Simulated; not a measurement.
## CsSn2Br5 (I4/mcm): spin-orbit coupling beyond the local functionals

Aim: the spin-orbit change of the gap of CsSn2Br5 (I4/mcm).

Main program and level: unnamed code; density functionals with and without spin-orbit coupling, plane waves, PAW.

**Experimental background.**

- Gap 3.2 eV: optical gap from absorption edge; UV-vis absorption spectroscopy; film (“Versatile vapor phase deposition approach to cesium tin bromide materials CsSnBr3, CsSn2Br5 and Cs2SnBr6”, 2020, pmc:9055831).

## (1) The structure

The structure is tetragonal, space group I4/mcm (No. 140). The conventional cell has a = 8.483 Å, b = 8.483 Å, c = 15.280 Å, α = 90.00°, β = 90.00°, γ = 90.00°. Cs has 10 Br at 3.69 to 3.82 Å nearest. Sn has 4 Br at 2.74 to 3.11 Å nearest. Br has 4 Sn at 3.11 Å and 2 Cs at 3.82 Å nearest. Br has 3 Sn at 2.74 to 3.50 Å and 2 Cs at 3.69 Å nearest. Farther neighbours and most contacts between anions are not listed.

The cell and positions come from the Crystallography Open Database and are kept as given unless a step says otherwise. Spin-orbit coupling is left out unless a step names it. The default PAW set here is soft_2. Its files were made with PBE.

## (2) HSE06, 2×2×2 mesh

This step: DFT, HSE06, plane waves, PAW.

File input.yaml:

```yaml
crystal:
  lattice:
    - [-4.2415, 4.2415, 7.64]
    - [4.2415, -4.2415, 7.64]
    - [4.2415, 4.2415, -7.64]
  atoms:
    - { symbol: Cs, position: [0.75, 0.75, 0.0] }
    - { symbol: Cs, position: [0.25, 0.25, 0.0] }
    - { symbol: Sn, position: [0.8191, 0.3191, 0.1382] }
    - { symbol: Sn, position: [0.3191, 0.1809, 0.5] }
    - { symbol: Sn, position: [0.1809, 0.6809, 0.8618] }
    - { symbol: Sn, position: [0.6809, 0.8191, 0.5] }
    - { symbol: Br, position: [0.5, 0.5, 0.0] }
    - { symbol: Br, position: [0.0, 0.0, 0.0] }
    - { symbol: Br, position: [0.7886, 0.2886, 0.8204] }
    - { symbol: Br, position: [0.2886, 0.4682, 0.5] }
    - { symbol: Br, position: [0.4682, 0.9682, 0.1796] }
    - { symbol: Br, position: [0.9682, 0.7886, 0.5] }
    - { symbol: Br, position: [0.7114, 0.5318, 0.5] }
    - { symbol: Br, position: [0.2114, 0.7114, 0.1796] }
    - { symbol: Br, position: [0.0318, 0.2114, 0.5] }
    - { symbol: Br, position: [0.5318, 0.0318, 0.8204] }
kpoints:
  mp_grid: { grid: [2, 2, 2] }
  band_path:
    path:
      - [0.0, 0.0, 0.0]
      - [0.0, 0.0, 0.5]
      - [0.25, 0.25, 0.25]
      - [0.0, 0.5, 0.0]
      - [0.5, 0.5, -0.5]
      - [0.32705348, 0.67294652, -0.32705348]
      - [-0.32705348, 0.32705348, 0.32705348]
      - [-0.15410695, 0.15410695, 0.5]
      - [0.5, 0.5, -0.22328556]
      - [0.5, 0.5, -0.465410695]
    npoints: 1
hamiltonian:
  xc: hse06
scf:
  occupations: { method: fixed }
  n_extra_bands: 9
output:
  eigenvalues: true
```

Started as:

```bash
dft run input.yaml --threads 3 --pin off --max-ram 92160MiB --backend cuda --events-out ev --progress --plain --runs-dir out --devices 1 --max-vram 13GiB
```

Numbers of over 12 decimals in the logs are rounded to 6 here.

The program printed:

```text
scf.n_extra_bands = 9 over 72 filled bands (N_el = 144.0): the run solves 81 bands
GPUs: using 1 of 1 available (devices: 1).
Engine: dft, x86_64-unknown-linux-gnu
Pseudopotentials: kind: paw
Pseudopotential: Cs, paw, valence charge 9, recommended cutoff 420 eV (normal), Cs.paw
Pseudopotential: Sn, paw, valence charge 14, recommended cutoff 420 eV (normal), Sn.paw
Pseudopotential: Br, paw, valence charge 7, recommended cutoff 420 eV (normal), Br.paw
Functional definition: HSE06
  parameter a = 0.25
  parameter omega = 0.11/bohr
  exchange = pbe_x - a*pbe_x_sr(omega) + a*exact_x_sr(omega)
  correlation = pbe_c
davidson cushion auto → on  (no smearing: the cushion is to keep the highest requested band from converging to the state above it; pin scf.eigensolver.cushion to override)
concurrent solve slots: 2 of 3 are kept, ahead of what memory takes: no pass of the eigensolver takes more rounds on 2
device memory: the entry about to start is reckoned to put 4.1 GiB on a device that reports 49.9 GiB free (of which the cap on the GPU budget leaves the run 13.0 GiB)
GPU FFT provider: cuFFT
GPU libraries: cuBLAS 13.8.2, cuFFT 12.4.0, cuSOLVER 12.3.4
Crystal: 16 atoms, lattice volume = 549.784 Å³
Basis set: ecut = 420 eV, 10805 PW (Γ)
Bands: 81, of which v1, the nominal top of the filled ones, is band 72 counted from 1 (71 counted from 0)
Symmetry: 16 space group operations
Space group: I4/mcm (ITA 140), of the structure as read, at distance tolerance 8.2e-5 Å
k-points: 4 of 8
Non-local potential: Cs, projectors of the file, l = 0: 3, l = 1: 2, l = 2: 2, l = 3: 2
Non-local potential: Sn, projectors of the file, l = 0: 2, l = 1: 2, l = 2: 2, l = 3: 2
Non-local potential: Br, projectors of the file, l = 0: 2, l = 1: 2, l = 2: 2
PAW form: soft (Blöchl's): semilocal exchange-correlation on the pseudo side does not see the compensation charge
PAW frozen core: Cs, regenerated for the run's functional, and the local potential with it (the file was generated under x = pbe(κ = 0.804, μ = 0.219515), c = pbe(β = 0.066725))
PAW frozen core: Sn, regenerated for the run's functional, and the local potential with it (the file was generated under x = pbe(κ = 0.804, μ = 0.219515), c = pbe(β = 0.066725))
PAW frozen core: Br, regenerated for the run's functional, and the local potential with it (the file was generated under x = pbe(κ = 0.804, μ = 0.219515), c = pbe(β = 0.066725))
PAW one-centre angular grid: Cs, 194 points (default); XC on 96 Gauss nodes
PAW one-centre angular grid: Sn, 590 points (default); XC on 64 Gauss nodes
PAW one-centre angular grid: Br, 110 points (default); XC on 64 Gauss nodes
Initial density: superposition of atomic densities (neutral atoms: chi_scale 0, normalization atom), corrected by the library's trained network
[...]
Frozen-core exchange: fock
SCF iter   1: F=—  HF=-63332.392086 eV  |F-HF|=—  |Δ(HF+E_count)|=         —  Δρ=3.23e-5  dr2=9.54e-6  ethr=1.10e-6  ⟨swp⟩=3.8  Hψ=767  notcnv=0
preconditioner: auto → none  [insulator: Δε(μ)=3.165 eV  Ē_g=10.141 eV  n_scr=88 (ndim 8)  ℏωp=15.8 eV  f_vac=0.058]
SCF iter   2: F=—  HF=-63332.392094 eV  |F-HF|=—  |Δ(HF+E_count)|=   8.32e-6  Δρ=2.19e-5  dr2=1.92e-6  ethr=4.73e-9  ⟨swp⟩=5.0  Hψ=1200  notcnv=0
SCF iter   3: F=—  HF=-63332.392100 eV  |F-HF|=—  |Δ(HF+E_count)|=   5.74e-6  Δρ=7.10e-6  dr2=4.24e-7  ethr=8.48e-10  ⟨swp⟩=4.8  Hψ=1105  notcnv=0
SCF iter   4: F=—  HF=-63332.392100 eV  |F-HF|=—  |Δ(HF+E_count)|=   6.60e-8  Δρ=4.55e-6  dr2=1.38e-7  ethr=2.70e-10  ⟨swp⟩=4.0  Hψ=886  notcnv=0
SCF iter   5: F=-63332.392099 eV  HF=-63332.392099 eV  |F-HF|=1.96e-8  |Δ(HF+E_count)|=   3.83e-8  Δρ=2.45e-6  dr2=4.26e-8  ethr=7.13e-11  ⟨swp⟩=2.5  Hψ=726  notcnv=0
SCF 3 converged in 5 iterations: F = -63332.392099 eV  dr2 = 4.26e-8
[...]
hybrid outer 2: dexx = +5.631e-6 eV, tail = 3.13e-7 eV, Δε = 1.39e-3 eV (about 5.62e-5 eV left of the loop's levels)
device memory: the entry about to start is reckoned to put 2.1 GiB on a device that reports 45.8 GiB free (of which the cap on the GPU budget leaves the run 13.0 GiB)
NSCF: frozen V_eff on 10 k-points
hybrid SCF converged: 2 outer / 11 inner (+3 warm-up), last move |dexx| = 5.63e-6 eV, tail = 3.13e-7 eV
Stability not checked: this state was not tested for a lower state beside it, because the functional holds exact exchange (a hybrid, or Hartree-Fock), whose exchange loop this test does not read (fock_operator; see scf.lower_state_search)
Free energy (F): -63332.392098 eV
Frozen-core exchange: fock
Harris-Foulkes:  -63332.392098 eV  (|F-HF|=1.96e-8)
Internal energy: -63332.392098 eV  (E = F + TS)
E sigma→0 (E₀):  -63332.392098 eV
Fermi energy:    3.002304 eV
--- Per-component energies (eV) ---
  E_band       = -1093.284439
  E_kinetic    = 2351.065754
  E_local      = -8685.354291  (includes V_loc(G=0)·N_el)
  E_nonlocal   = 624.059279
  E_hartree    = 4030.712758
  E_xc         = -3566.938663
  E_vxc        = -1343.501347  (∫ρ·V_xc dr)
  E_exx        = -308.824746  (= α·E_x^exact, valence–valence)
  E_paw        = -49823.900366  (= ΣΔE_a)
  E_vpaw       = -1483.331213  (= ΣTr[D̂ρ^β])
  E_aug_tail   = -0.000005  (compensation charges beyond the density's cutoff)
  E_ewald      = -7950.299530
  E_core_change = -2.912287  (= ΣΔE_core)
  E_smearing   = -0.000000  (= −TS)
  E_closure    = -0.000000  (closes the sum)
  Σ components = -63332.392098   (vs F -63332.392098, Δ=0.00e0)
--- Band table (eV) ---
  k-point 0: bands = [... 68 lower, 2.0906, 2.4656, 2.7986, 2.7986, 6.1812, 6.8236, 7.4425, 7.5204, ... 5 higher]
  k-point 1: bands = [... 68 lower, 2.6389, 2.7011, 2.8625, 3.0023, 6.5171, 6.5212, 7.5586, 7.6389, ... 5 higher]
  k-point 2: bands = [... 68 lower, 2.3741, 2.3741, 2.9827, 2.9827, 7.3017, 7.3017, 7.4898, 7.4898, ... 5 higher]
  k-point 3: bands = [... 68 lower, 2.4172, 2.6400, 2.8428, 2.8428, 6.1680, 6.6280, 6.9942, 7.5692, ... 5 higher]
```

Elapsed: 51 s, on 1 × NVIDIA H100 80GB HBM3 (shared by 6 runs) with 3 threads of AMD EPYC 7R13 (Zen 3), shared host; peak memory 1.7 GiB.

This step gave:

```
gap                     : 3.106 eV
valence top at          : k = (0.500, 0.500, -0.223)
conduction bottom at    : M
least direct gap        : 3.325 eV
exact-exchange fraction : 0.25
```

The gap is indirect, with the least direct gap 0.22 eV higher.

## (3) HSE06+SOC, 2×2×2 mesh

Spin-orbit coupling can split or shift the edges; a non-collinear run measures by how much.

This step: DFT, HSE06 with spin-orbit coupling, plane waves, PAW.

Edit input.yaml of step 2 so:

```diff
@@ -41,4 +41,11 @@
   occupations: { method: fixed }
-  n_extra_bands: 9
+  n_extra_bands: 18
+magnetization:
+  noncollinear: true
+  spin_orbit: true
 output:
   eigenvalues: true
+  write_density: true
+  write_potential: true
+  elf: true
+  volumetric_format: npy
```

The program printed:

```text
[...]
GPUs: using 1 of 1 available (devices: 1).
[...]
non-collinear run that drives no moment, with spin-orbit: no starting moment large enough to seed its density (crystal.atoms[].spin), no starting occupations that ask for one, no magnetisation constraint and no magnetic field, so the semilocal B_xc is pinned to zero
[...]
GPU FFT provider: cuFFT
GPU libraries: cuBLAS 13.8.2, cuFFT 12.4.0, cuSOLVER 12.3.4
Crystal: 16 atoms, lattice volume = 549.784 Å³
Basis set: ecut = 420 eV, 10805 PW (Γ)
Bands: 162, of which v1, the nominal top of the filled ones, is band 144 counted from 1 (143 counted from 0)
Symmetry: 16 space group operations + 16 with time reversal
[...]
k-points: 4 of 8
Projection manifold: j_resolved (fully-relativistic pseudo-atomic orbitals)
[...]
GPU buffer pool allocated for 373248 grid points (all kernels)
[...]
SCF iter   1: F=—  HF=-63310.617166 eV  |F-HF|=—  |Δ(HF+E_count)|=         —  Δρ=2.38e-2  dr2=6.82e0  dr2_m=0.00e0 (ungated)  ethr=1.00e-1  |M|=0.00e0 ∫|m|=0.00e0 μB  |m|>n=0.0e0 m-floor=0.0e0 τ_xc=0.0e0  β_m=0.30  ⟨swp⟩=4.0  Hψ=2327  notcnv=0
[...]
SCF iter   7: F=-63307.741955 eV  HF=-63307.741994 eV  |F-HF|=3.92e-5  |Δ(HF+E_count)|=   1.86e-4  Δρ=8.21e-5  dr2=6.02e-5  dr2_m=0.00e0 (ungated)  ethr=5.42e-7  |M|=0.00e0 ∫|m|=0.00e0 μB  |m|>n=0.0e0 m-floor=0.0e0 τ_xc=0.0e0  ⟨swp⟩=4.0  Hψ=1733  notcnv=0
SCF 1 stopped early in 7 iterations: F = -63307.741955 eV  dr2 = 6.02e-5
[...]
GPU FFT provider: cuFFT
GPU libraries: cuBLAS 13.8.2, cuFFT 12.4.0, cuSOLVER 12.3.4
Projection manifold: j_resolved (fully-relativistic pseudo-atomic orbitals)
[...]
GPU buffer pool allocated for 373248 grid points (all kernels)
[...]
Frozen-core exchange: fock
SCF iter   1: F=—  HF=-63313.624164 eV  |F-HF|=—  |Δ(HF+E_count)|=         —  Δρ=4.07e-3  dr2=1.26e-1  dr2_m=0.00e0 (ungated)  ethr=4.18e-7  |M|=0.00e0 ∫|m|=0.00e0 μB  |m|>n=0.0e0 m-floor=0.0e0 τ_xc=0.0e0  β_m=0.30  ⟨swp⟩=11.0  Hψ=4208  notcnv=0
[...]
SCF iter   6: F=-63313.613209 eV  HF=-63313.613211 eV  |F-HF|=1.21e-6  |Δ(HF+E_count)|=   9.84e-6  Δρ=3.35e-5  dr2=1.57e-5  dr2_m=0.00e0 (ungated)  ethr=3.67e-8  |M|=0.00e0 ∫|m|=0.00e0 μB  |m|>n=0.0e0 m-floor=0.0e0 τ_xc=0.0e0  ⟨swp⟩=3.8  Hψ=1947  notcnv=0
SCF 2 stopped early in 6 iterations: F = -63313.613209 eV  dr2 = 1.57e-5
[...]
hybrid outer 1: dexx = +4.078e-2 eV, tail = 3.28e-4 eV
GPU FFT provider: cuFFT
GPU libraries: cuBLAS 13.8.2, cuFFT 12.4.0, cuSOLVER 12.3.4
Projection manifold: j_resolved (fully-relativistic pseudo-atomic orbitals)
GPU buffer pool allocated for 373248 grid points (all kernels)
[...]
Frozen-core exchange: fock
SCF iter   1: F=—  HF=-63313.614197 eV  |F-HF|=—  |Δ(HF+E_count)|=         —  Δρ=3.97e-5  dr2=1.73e-5  dr2_m=0.00e0 (ungated)  ethr=1.14e-6  |M|=0.00e0 ∫|m|=0.00e0 μB  |m|>n=0.0e0 m-floor=0.0e0 τ_xc=0.0e0  β_m=0.30  ⟨swp⟩=4.0  Hψ=1556  notcnv=0
[...]
SCF iter   5: F=-63313.614210 eV  HF=-63313.614210 eV  |F-HF|=1.16e-8  |Δ(HF+E_count)|=   6.36e-8  Δρ=1.40e-6  dr2=4.44e-8  dr2_m=0.00e0 (ungated)  ethr=1.04e-10  |M|=0.00e0 ∫|m|=0.00e0 μB  |m|>n=0.0e0 m-floor=0.0e0 τ_xc=0.0e0  ⟨swp⟩=3.5  Hψ=1902  notcnv=0
SCF 3 converged in 5 iterations: F = -63313.614210 eV  dr2 = 4.44e-8
[...]
NSCF: frozen V_eff on 10 k-points
[...]
Magnetization: |M| = 0.0000 μB,  M = (+0.0000, +0.0000, +0.0000) μB
Absolute magnetization: 0.0000 μB (∫|m|)
  site 0: m = (+0.0000, +0.0000, +0.0000) μB, |m| = 0.0000 μB  (R = 1.52 Å)
  site 1: m = (+0.0000, +0.0000, +0.0000) μB, |m| = 0.0000 μB  (R = 1.52 Å)
  site 2: m = (+0.0000, +0.0000, +0.0000) μB, |m| = 0.0000 μB  (R = 1.13 Å)
  site 3: m = (+0.0000, +0.0000, +0.0000) μB, |m| = 0.0000 μB  (R = 1.13 Å)
  site 4: m = (+0.0000, +0.0000, +0.0000) μB, |m| = 0.0000 μB  (R = 1.13 Å)
  site 5: m = (+0.0000, +0.0000, +0.0000) μB, |m| = 0.0000 μB  (R = 1.13 Å)
  site 6: m = (+0.0000, +0.0000, +0.0000) μB, |m| = 0.0000 μB  (R = 1.28 Å)
  site 7: m = (+0.0000, +0.0000, +0.0000) μB, |m| = 0.0000 μB  (R = 1.28 Å)
[...]
site 12: m = (+0.0000, +0.0000, +0.0000) μB, |m| = 0.0000 μB  (R = 1.13 Å)
  site 13: m = (+0.0000, +0.0000, +0.0000) μB, |m| = 0.0000 μB  (R = 1.13 Å)
  site 14: m = (+0.0000, +0.0000, +0.0000) μB, |m| = 0.0000 μB  (R = 1.13 Å)
  site 15: m = (+0.0000, +0.0000, +0.0000) μB, |m| = 0.0000 μB  (R = 1.13 Å)
Free energy (F): -63313.614208 eV
Frozen-core exchange: fock
[...]
Internal energy: -63313.614208 eV  (E = F + TS)
E sigma→0 (E₀):  -63313.614208 eV
Fermi energy:    3.039799 eV
[...]
--- Band table (eV) ---
  k-point 0: bands = [... 140 lower, 2.7923, 2.7923, 2.8629, 2.8629, 6.1467, 6.1467, 6.7859, 6.7859, ... 14 higher]
  k-point 1: bands = [... 140 lower, 2.9008, 2.9008, 3.0398, 3.0398, 6.4805, 6.4805, 6.4946, 6.4946, ... 14 higher]
  k-point 2: bands = [... 140 lower, 3.0131, 3.0131, 3.0131, 3.0131, 7.1990, 7.1990, 7.1990, 7.1990, ... 14 higher]
  k-point 3: bands = [... 140 lower, 2.8232, 2.8232, 2.9176, 2.9176, 6.1321, 6.1321, 6.6023, 6.6023, ... 14 higher]
```

The job ended after 4.8 min (1 × NVIDIA H100 80GB HBM3 (shared by 6 runs) with 3 threads; peak memory 3.6 GiB).

Numbers from this step:

* gap: 3.038 eV
* valence top at: k = (0.500, 0.500, -0.223)
* conduction bottom at: M
* least direct gap: 3.215 eV
* exact-exchange fraction: 0.25

The gap stands −0.07 eV against HSE06.

## (4) Together

Times are wall times on 1 × NVIDIA H100 80GB HBM3 (shared by 6 runs) with 3 threads of AMD EPYC 7R13 (Zen 3), shared host, good to a factor of about two.

```
level  gap (eV)  with coupling (eV)  change (eV)  time  with coupling
HSE06      3.11                3.04        −0.07  51 s        4.8 min
```

## (5) Results

* HSE06: 3.11 eV
* HSE06+SOC: 3.04 eV

**Reading.** Spin-orbit coupling changes the gap by −0.07 eV and the least direct gap by −0.11 eV. Against experiment, by HSE06+SOC: the gap of 3.04 eV lies −0.16 eV from the measured 3.2 eV (optical, 2020). An exciton line or allowed optical edge lies below the quasiparticle gap by the binding energy; a forbidden edge can push the onset above it. The lattice is static and excitons are left out.

[Paths, hosts, dates, memory and timing lines, banners, echoed tables and standing remarks are left out of the program output.]

[Logs are printed without paths, hosts, clocks, repeated set-up lines and the standing remarks that a program may print on its own settings, such as how far it seeks lower states.]

[Runs of the session that timed out or met a known fault of the program may be left out.]

[Cells called generated may have been cut or substituted from an entry of the Crystallography Open Database or the Materials Project.]

[Hosts, paths, dates, database ids (printed as entryN), source tags and the programs' standing remarks are cut or masked in the printed files.]
